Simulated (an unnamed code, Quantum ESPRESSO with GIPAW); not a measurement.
## 29Si and 17O NMR of SiO2, calculated

The task is to compute the NMR parameters of SiO2 site by site.

Main program and level: Quantum ESPRESSO with GIPAW 8.0dev (patched build); DFT, PBEsol, plane-wave PAW (pslibrary 1.0.0 recipes), scalar-relativistic, GIPAW; a patched development version of the program.

### 1. Set-up

It takes space group Imma (No. 74, orthorhombic). The conventional cell has a = 5.247 Å, b = 9.554 Å, c = 8.883 Å, α = 90.00°, β = 90.00°, γ = 90.00°. Nearest to Si lie 4 O at 1.60 to 1.62 Å. Nearest to O lie 2 Si at 1.60 Å. Nearest to O lie 2 Si at 1.61 Å. Nearest to O lie 2 Si at 1.62 Å. Farther neighbours and most contacts between anions are not listed.

The cell is a computed entry of the Materials Project; it need not be the form that is stable at ambient conditions.

This structure had its atoms relaxed beforehand (DFT, PBEsol, plane-wave PAW (pslibrary 1.0.0 recipes), Quantum ESPRESSO with GIPAW), starting from the database entry, since shieldings follow bond lengths closely.

### 2. Self-consistent run

First the ground state. The response equations take the occupied wavefunctions as exact, so conv_thr is set much tighter than for an energy. No empty states are asked for: the response is solved without them. The mesh has a spacing of 0.35 Å⁻¹ at most. The PAW files were made with ld1.x from the pslibrary 1.0.0 recipes, with GIPAW reconstruction switched on.

run_scf.py

```python
from ase import Atoms
from ase.calculators.espresso import Espresso, EspressoProfile

atoms = Atoms(
    ['Si', 'Si', 'Si', 'Si', 'O', 'O', 'O', 'O', 'O', 'O', 'O', 'O'],
    cell=[
        [-2.62333646, 4.77675351, 4.44167473],
        [2.62333646, -4.77675351, 4.44167473],
        [2.62333646, 4.77675351, -4.44167473],
    ],
    scaled_positions=[
        [0.26033843, 0.84436405, 0.41597438],
        [0.07161033, 0.15563595, 0.91597438],
        [0.73966157, 0.15563595, 0.58402562],
        [0.92838967, 0.84436405, 0.08402562],
        [0.50000000, 0.00000000, 0.50000000],
        [0.00000000, 0.00000000, 0.00000000],
        [0.79012164, 0.00000000, 0.29012164],
        [0.20987836, 0.50000000, 0.20987836],
        [0.20987836, -0.00000000, 0.70987836],
        [0.79012164, 0.50000000, 0.79012164],
        [0.87029497, 0.12029497, 0.75000000],
        [0.12970503, 0.87970503, 0.25000000],
    ],
    pbc=True,
)
atoms.calc = Espresso(
    profile=EspressoProfile(command='mpirun -np 4 pw.x -nk 4', pseudo_dir='./'),
    pseudopotentials={
        'Si': 'Si.pbesol-n-kjpaw_psl.1.0.0-gipaw.UPF',
        'O': 'O.pbesol-n-kjpaw_psl.1.0.0-gipaw.UPF',
    },
    input_data={
        'control': {'calculation': 'scf', 'prefix': 'x', 'outdir': './tmp/'},
        'system': {'ecutwfc': 55, 'ecutrho': 330, 'nbnd': 32},
        'electrons': {'conv_thr': 1.0e-10, 'mixing_beta': 0.7, 'electron_maxstep': 100},
    },
    kpts=(4, 4, 4),
    koffset=(0, 0, 0),
)
print('energy', atoms.get_potential_energy(), 'eV')
```

ASE writes espresso.pwi from it and starts pw.x, whose log goes to espresso.pwo.

espresso.pwi

```
&CONTROL
   calculation      = 'scf'
   outdir           = './tmp/'
   prefix           = 'x'
   pseudo_dir       = './'
/
&SYSTEM
   nbnd             = 32
   ecutwfc          = 55
   ecutrho          = 330
   ntyp             = 2
   nat              = 12
   ibrav            = 0
/
&ELECTRONS
   electron_maxstep = 100
   conv_thr         = 1e-10
   mixing_beta      = 0.7
/
&IONS
/
&CELL
/
&FCP
/
&RISM
/
ATOMIC_SPECIES
Si 28.085 Si.pbesol-n-kjpaw_psl.1.0.0-gipaw.UPF
O 15.999 O.pbesol-n-kjpaw_psl.1.0.0-gipaw.UPF

K_POINTS automatic
4 4 4  0 0 0

CELL_PARAMETERS angstrom
-2.62333646000000 4.77675351000000 4.44167473000000
2.62333646000000 -4.77675351000000 4.44167473000000
2.62333646000000 4.77675351000000 -4.44167473000000

ATOMIC_POSITIONS angstrom
Si 2.6233364600 -0.8027393505 3.0591061976  
Si 2.6233364600 3.9740141595 -3.0591061976  
Si 0.0000000000 5.5794928605 1.3825685324  
Si 0.0000000000 0.8027393505 7.5007809276  
O 0.0000000000 4.7767535100 0.0000000000  
O 0.0000000000 0.0000000000 0.0000000000  
O -1.3116682300 5.1600558794 2.2208373650  
O 1.3116682300 -0.3833023694 2.2208373650  
O 1.3116682300 4.3934511406 -2.2208373650  
O 1.3116682300 5.1600558794 2.2208373650  
O 0.0000000000 7.1651302650 1.0686222568  
O 2.6233364600 -2.3883767550 3.3730524732
```

Started as:

```console
python run_scf.py
```

What it wrote:

```text
Warning: card &CELL ignored
Warning: card &FCP ignored
Warning: card &RISM ignored

     using ibrav=0 with symmetry is DISCOURAGED, use correct ibrav instead

     bravais-lattice index     =            0
     lattice parameter (alat)  =      13.2857  a.u.
     unit-cell volume          =    1502.4159 (a.u.)^3
     number of atoms/cell      =           12
     number of atomic types    =            2
     number of electrons       =        64.00
     number of Kohn-Sham states=           32
     kinetic-energy cutoff     =      55.0000  Ry
     charge density cutoff     =     330.0000  Ry
     scf convergence threshold =      1.0E-10
     mixing beta               =       0.7000
     number of iterations used =            8  plain     mixing
     Exchange-correlation= SLA-PW-PSX-PSC
                           (   1   4  10   8   0   0   0)
[...]
Si                4.00    28.08500     Si( 1.00)
     O                 6.00    15.99900     O ( 1.00)

      8 Sym. Ops., with inversion, found ( 4 have fractional translation)
[...]
number of k points=    18
[...]
Dense  grid:   152201 G-vectors     FFT dimensions: (  80,  80,  80)

     Smooth grid:    82771 G-vectors     FFT dimensions: (  64,  64,  64)

     Check: negative core charge=   -0.000003

     Initial potential from superposition of free atoms

     starting charge      63.9978, renormalised to      64.0000
     Starting wfcs are   48 randomized atomic wfcs

     Self-consistent Calculation

     iteration #  1     ecut=    55.00 Ry     beta= 0.70
     Davidson diagonalization with overlap
     ethr =  1.00E-02,  avg # of iterations =  2.0

     total energy              =    -510.43161155 Ry
     estimated scf accuracy    <       3.83299410 Ry

     iteration #  2     ecut=    55.00 Ry     beta= 0.70
     Davidson diagonalization with overlap
     ethr =  5.99E-03,  avg # of iterations =  6.7

     total energy              =    -512.85512077 Ry
     estimated scf accuracy    <       1.40881390 Ry

     iteration #  3     ecut=    55.00 Ry     beta= 0.70
     Davidson diagonalization with overlap
     ethr =  2.20E-03,  avg # of iterations =  2.8

     total energy              =    -512.80770827 Ry
     estimated scf accuracy    <       0.41609971 Ry

[...]
negative rho (up, down):  1.008E-07 0.000E+00

[...]
negative rho (up, down):  2.412E-07 0.000E+00

[...]
negative rho (up, down):  1.279E-07 0.000E+00

[...]
total energy              =    -513.18280611 Ry
[...]
iteration # 29     ecut=    55.00 Ry     beta= 0.70
     Davidson diagonalization with overlap
     ethr =  9.22E-13,  avg # of iterations =  8.6

     negative rho (up, down):  1.355E-07 0.000E+00

     total energy              =    -513.18280611 Ry
     estimated scf accuracy    <          5.1E-10 Ry

     iteration # 30     ecut=    55.00 Ry     beta= 0.70
     Davidson diagonalization with overlap
     ethr =  7.92E-13,  avg # of iterations =  4.4

     negative rho (up, down):  1.355E-07 0.000E+00

     End of self-consistent calculation
     [one-electron energies left out]

!    total energy              =    -513.18280611 Ry
     total all-electron energy =     -3517.609782 Ry
     estimated scf accuracy    <          8.0E-11 Ry

     The total energy is the sum of the following terms:
     one-electron contribution =    -289.61949314 Ry
     hartree contribution      =     173.22986105 Ry
     xc contribution           =     -84.88121564 Ry
     ewald contribution        =    -100.34617513 Ry
     one-center paw contrib.   =    -211.56578326 Ry

     convergence has been achieved in  30 iterations
[...]
JOB DONE.
```

The job ended after 4 min (4 MPI ranks of Arm Neoverse V1, shared host; peak memory 1.2 GiB).

It converged in 30 cycles to an estimated accuracy of 8e-11 Ry, on 18 irreducible k-points.

### 3. GIPAW: job nmr

The job finds the current that a weak uniform field induces (applied as a long wave, q_gipaw) and the field that this current makes at each nucleus. On atoms with p or d valence electrons much of the paramagnetic part arises close to the nucleus, where the PAW partial waves rebuild the true states. pawproj makes the reconstruction use the PAW data sets' own projectors.

nmr.in

```
&inputgipaw
  job = 'nmr'
  prefix = 'x'
  tmp_dir = './tmp/'
  restart_mode = 'from_scratch'
  verbosity = 'low'
  q_gipaw = 0.01
  spline_ps = .true.
  conv_threshold = 1.0d-11
  use_nmr_macroscopic_shape = .false.
  pawproj(1) = .true.
  pawproj(2) = .true.
/
```

Started as:

```console
mpirun -np 4 gipaw.x -in nmr.in > nmr.out
```

What it wrote:

```text
[banner, memory and clock lines left out]
[a note of our patched build left out]

     Parallelizing q-star over 1 images

     IMPORTANT: XC functional enforced from input :
     Exchange-correlation= PBESOL
                           (   1   4  10   8   0   0   0)
     Any further DFT definition will be discarded
     Please, verify this is what you really want

     Check: negative core charge=   -0.000003

     negative rho (up, down):  1.355E-07 0.000E+00
[...]
alpha_pv=     38.9408 eV

     spline_ps is .false., expect some extrapolation errors

     q-space interpolation up to    66.00 Rydberg

     GIPAW job: nmr
     NMR macroscopic correction: no
[...]
Computing the magnetic susceptibility     isolve=0    ethr=  0.1000E-10
     Starting from scratch
     k-point #    1 of    18      pool #  1    cpu time:       1.5
[...]
End of magnetic susceptibility calculation

     f-sum rule (1st term):
           -60.2557         -0.0000         -0.0000
             0.0000        -60.2504          0.0000
            -0.0000         -0.0000        -60.2515

     f-sum rule (2nd term):
            -1.3836          0.0000          0.0000
             0.0000         -1.3854          0.0000
             0.0000          0.0000         -1.3843

     f-sum rule (should be   -61.6326):
           -61.6393         -0.0000         -0.0000
             0.0000        -61.6359          0.0000
            -0.0000         -0.0000        -61.6358

[... susceptibilities left out ...]
     Contributions to the NMR chemical shifts: -------------------------------

     Macroscopic shape contribution in ppm:                    0.00
             0.0000          0.0000          0.0000
             0.0000          0.0000          0.0000
             0.0000          0.0000          0.0000

     Core contribution in ppm:

     Atom  1  Si  pos: (  0.373137 -0.114180  0.435120)  core sigma:         836.91
     Atom  2  Si  pos: (  0.373137  0.565254 -0.435120)  core sigma:         836.91
     Atom  3  Si  pos: (  0.000000  0.793614  0.196653)  core sigma:         836.91
     Atom  4  Si  pos: (  0.000000  0.114180  1.066894)  core sigma:         836.91
     Atom  5  O   pos: (  0.000000  0.679434  0.000000)  core sigma:         270.50
     Atom  6  O   pos: (  0.000000  0.000000  0.000000)  core sigma:         270.50
     Atom  7  O   pos: ( -0.186569  0.733954  0.315887)  core sigma:         270.50
     Atom  8  O   pos: (  0.186569 -0.054520  0.315887)  core sigma:         270.50
     Atom  9  O   pos: (  0.186569  0.624914 -0.315887)  core sigma:         270.50
     Atom 10  O   pos: (  0.186569  0.733954  0.315887)  core sigma:         270.50
     Atom 11  O   pos: (  0.000000  1.019151  0.151998)  core sigma:         270.50
     Atom 12  O   pos: (  0.373137 -0.339717  0.479775)  core sigma:         270.50

     Bare contribution in ppm:

     Atom  1  Si  pos: (  0.373137 -0.114180  0.435120)  bare sigma:         -24.31
[...]
Atom  2  Si  pos: (  0.373137  0.565254 -0.435120)  bare sigma:         -24.31
[...]
Atom  3  Si  pos: (  0.000000  0.793614  0.196653)  bare sigma:         -24.31
[...]
Atom  4  Si  pos: (  0.000000  0.114180  1.066894)  bare sigma:         -24.31
[...]
Atom  5  O   pos: (  0.000000  0.679434  0.000000)  bare sigma:          66.25
[...]
Atom  6  O   pos: (  0.000000  0.000000  0.000000)  bare sigma:          66.25
[...]
Atom  7  O   pos: ( -0.186569  0.733954  0.315887)  bare sigma:          62.62
[...]
Atom  8  O   pos: (  0.186569 -0.054520  0.315887)  bare sigma:          62.62
[...]
Atom  9  O   pos: (  0.186569  0.624914 -0.315887)  bare sigma:          62.62
[...]
Atom 10  O   pos: (  0.186569  0.733954  0.315887)  bare sigma:          62.62
[...]
Atom 11  O   pos: (  0.000000  1.019151  0.151998)  bare sigma:          62.04
[...]
Atom 12  O   pos: (  0.373137 -0.339717  0.479775)  bare sigma:          62.04
[...]
Diamagnetic contribution in ppm:

     Atom  1  Si  pos: (  0.373137 -0.114180  0.435120)  dia sigma:           1.89
[...]
Atom  2  Si  pos: (  0.373137  0.565254 -0.435120)  dia sigma:           1.89
[...]
Atom  3  Si  pos: (  0.000000  0.793614  0.196653)  dia sigma:           1.89
[...]
Atom  4  Si  pos: (  0.000000  0.114180  1.066894)  dia sigma:           1.89
[...]
Atom  5  O   pos: (  0.000000  0.679434  0.000000)  dia sigma:          18.82
[...]
Atom  6  O   pos: (  0.000000  0.000000  0.000000)  dia sigma:          18.82
[...]
Atom  7  O   pos: ( -0.186569  0.733954  0.315887)  dia sigma:          18.58
[...]
Atom  8  O   pos: (  0.186569 -0.054520  0.315887)  dia sigma:          18.58
[...]
Atom  9  O   pos: (  0.186569  0.624914 -0.315887)  dia sigma:          18.58
[...]
Atom 10  O   pos: (  0.186569  0.733954  0.315887)  dia sigma:          18.58
[...]
Paramagnetic contribution in ppm:

     Atom  1  Si  pos: (  0.373137 -0.114180  0.435120)  para sigma:        -370.49
[...]
Atom  2  Si  pos: (  0.373137  0.565254 -0.435120)  para sigma:        -370.49
[...]
Atom  3  Si  pos: (  0.000000  0.793614  0.196653)  para sigma:        -370.49
[...]
Atom  4  Si  pos: (  0.000000  0.114180  1.066894)  para sigma:        -370.49
[...]
Atom  5  O   pos: (  0.000000  0.679434  0.000000)  para sigma:          74.14
[...]
Atom  6  O   pos: (  0.000000  0.000000  0.000000)  para sigma:          74.14
[...]
Atom  7  O   pos: ( -0.186569  0.733954  0.315887)  para sigma:          66.47
[...]
Atom  8  O   pos: (  0.186569 -0.054520  0.315887)  para sigma:          66.47
[...]
Atom  9  O   pos: (  0.186569  0.624914 -0.315887)  para sigma:          66.47
[...]
Atom 10  O   pos: (  0.186569  0.733954  0.315887)  para sigma:          66.47
[...]
Atom 11  O   pos: (  0.000000  1.019151  0.151998)  para sigma:          65.85
[...]
Atom 12  O   pos: (  0.373137 -0.339717  0.479775)  para sigma:          65.85
[...]
Paramagnetic US occ-occ contribution in ppm:

     Atom  1  Si  pos: (  0.373137 -0.114180  0.435120)  para_oo sigma:          -3.77
[...]
Atom  2  Si  pos: (  0.373137  0.565254 -0.435120)  para_oo sigma:          -3.77
[...]
Atom  3  Si  pos: (  0.000000  0.793614  0.196653)  para_oo sigma:          -3.77
[...]
Atom  4  Si  pos: (  0.000000  0.114180  1.066894)  para_oo sigma:          -3.77
[...]
Atom  5  O   pos: (  0.000000  0.679434  0.000000)  para_oo sigma:          -2.29
[...]
Atom  6  O   pos: (  0.000000  0.000000  0.000000)  para_oo sigma:          -2.29
[...]
Atom  7  O   pos: ( -0.186569  0.733954  0.315887)  para_oo sigma:          -2.21
[...]
Atom  8  O   pos: (  0.186569 -0.054520  0.315887)  para_oo sigma:          -2.21
[...]
Atom  9  O   pos: (  0.186569  0.624914 -0.315887)  para_oo sigma:          -2.21
[...]
Atom 10  O   pos: (  0.186569  0.733954  0.315887)  para_oo sigma:          -2.21
[...]
Atom 11  O   pos: (  0.000000  1.019151  0.151998)  para_oo sigma:          -2.09
[...]
Atom 12  O   pos: (  0.373137 -0.339717  0.479775)  para_oo sigma:          -2.09
[...]
Paramagnetic US L_R Q_R contribution in ppm:

     Atom  1  Si  pos: (  0.373137 -0.114180  0.435120)  para_lq sigma:           2.58
[...]
Atom  2  Si  pos: (  0.373137  0.565254 -0.435120)  para_lq sigma:           2.58
[...]
Atom  3  Si  pos: (  0.000000  0.793614  0.196653)  para_lq sigma:           2.58
[...]
Atom  4  Si  pos: (  0.000000  0.114180  1.066894)  para_lq sigma:           2.58
[...]
Atom  5  O   pos: (  0.000000  0.679434  0.000000)  para_lq sigma:        -201.51
[...]
Atom  6  O   pos: (  0.000000  0.000000  0.000000)  para_lq sigma:        -201.51
[...]
Atom  7  O   pos: ( -0.186569  0.733954  0.315887)  para_lq sigma:        -202.44
[...]
Atom  8  O   pos: (  0.186569 -0.054520  0.315887)  para_lq sigma:        -202.44
[...]
Atom  9  O   pos: (  0.186569  0.624914 -0.315887)  para_lq sigma:        -202.44
[...]
Atom 10  O   pos: (  0.186569  0.733954  0.315887)  para_lq sigma:        -202.44
[...]
Atom 11  O   pos: (  0.000000  1.019151  0.151998)  para_lq sigma:        -203.15
[...]
Atom 12  O   pos: (  0.373137 -0.339717  0.479775)  para_lq sigma:        -203.15
[...]
Total NMR chemical shifts in ppm: ---------------------------------------
     (adopting the Simpson convention for anisotropy and asymmetry)-----------

     Atom  1  Si  pos: (  0.373137 -0.114180  0.435120)  Total sigma:         442.81
           444.6581         -0.0000         -0.0000
            -0.0000        434.9849          4.9462
            -0.0000          3.2143        448.7949

     Si      1    anisotropy:    -13.41    eta:    0.5873
[...]
Atom  2  Si  pos: (  0.373137  0.565254 -0.435120)  Total sigma:         442.81
[... its tensor is left out ...]
     Atom  3  Si  pos: (  0.000000  0.793614  0.196653)  Total sigma:         442.81
[... its tensor is left out ...]
     Atom  4  Si  pos: (  0.000000  0.114180  1.066894)  Total sigma:         442.81
[... its tensor is left out ...]
     Atom  5  O   pos: (  0.000000  0.679434  0.000000)  Total sigma:         225.90
           193.4539          0.0000          0.0000
             0.0000        215.4775         42.2640
            -0.0000         43.7770        268.7723

     O       5    anisotropy:    100.24    eta:    0.0289
[...]
Atom  6  O   pos: (  0.000000  0.000000  0.000000)  Total sigma:         225.90
[... its tensor is left out ...]
     Atom  7  O   pos: ( -0.186569  0.733954  0.315887)  Total sigma:         213.51
           245.7220          0.0000        -39.5043
             0.0000        184.9023          0.0000
           -39.2079          0.0000        209.9080

     O       7    anisotropy:     86.31    eta:    0.0057
[...]
Atom  8  O   pos: (  0.186569 -0.054520  0.315887)  Total sigma:         213.51
[... its tensor is left out ...]
     Atom  9  O   pos: (  0.186569  0.624914 -0.315887)  Total sigma:         213.51
[... its tensor is left out ...]
     Atom 10  O   pos: (  0.186569  0.733954  0.315887)  Total sigma:         213.51
[... its tensor is left out ...]
     Atom 11  O   pos: (  0.000000  1.019151  0.151998)  Total sigma:         211.75
           182.4949          0.0000          0.0000
            -0.0000        269.3325         -0.0000
             0.0000          0.0000        183.4280

     O      11    anisotropy:     86.37    eta:    0.0162
[...]
Atom 12  O   pos: (  0.373137 -0.339717  0.479775)  Total sigma:         211.75
[... its tensor is left out ...]
```

Wall time 18 min (4 MPI ranks); peak memory 0.7 GiB.

The f-sum rule is met to 0.0067 of 61.6 (0.01 %). Converged shieldings require that this miss be small, but a small miss does not prove them.

From the symmetric part of each tensor, with principal values σ11 ≤ σ22 ≤ σ33: σ_iso is their mean, the span is σ33 − σ11 and the skew 3(σ_iso − σ22)/span. (gipaw.x prints an anisotropy in another convention.)

```
site  atom no.  atoms in cell  σ_iso (ppm)  span (ppm)   skew
  Si         1              4        442.8        16.0  -0.35
O(1)         5              2        225.9       101.2   0.96
O(2)         7              4        213.5        86.5   0.99
O(3)        11              2        211.8        86.8   0.98
```

The macroscopic shape term is switched off. For a spherical sample the valence susceptibility of this run would add about 6 ppm to every site, a rough estimate, since the susceptibility converges slowly and lacks part of the PAW terms. Differences within the crystal don't depend on it, but shieldings of different compounds can't be compared to better than a few ppm without it.

In this run the largest span is that of O(1) (site symmetry 2/m), with principal values 191.5, 193.5 and 292.7 ppm.

[end of part 1 of 2]

[Banner, clock, file and message-heading lines were taken out of the pw.x and gipaw.x logs.]

[Logs are printed without paths, hosts, clocks, repeated set-up lines and the standing remarks that a program may print on its own settings, such as how far it seeks lower states.]

[Hosts, paths, dates, database ids (printed as entryN), source tags and the programs' standing remarks are cut or masked in the printed files.]

[Where no reference line passes its bar on scatter, no shift is given, so a measured shift of this compound may stand uncompared.]
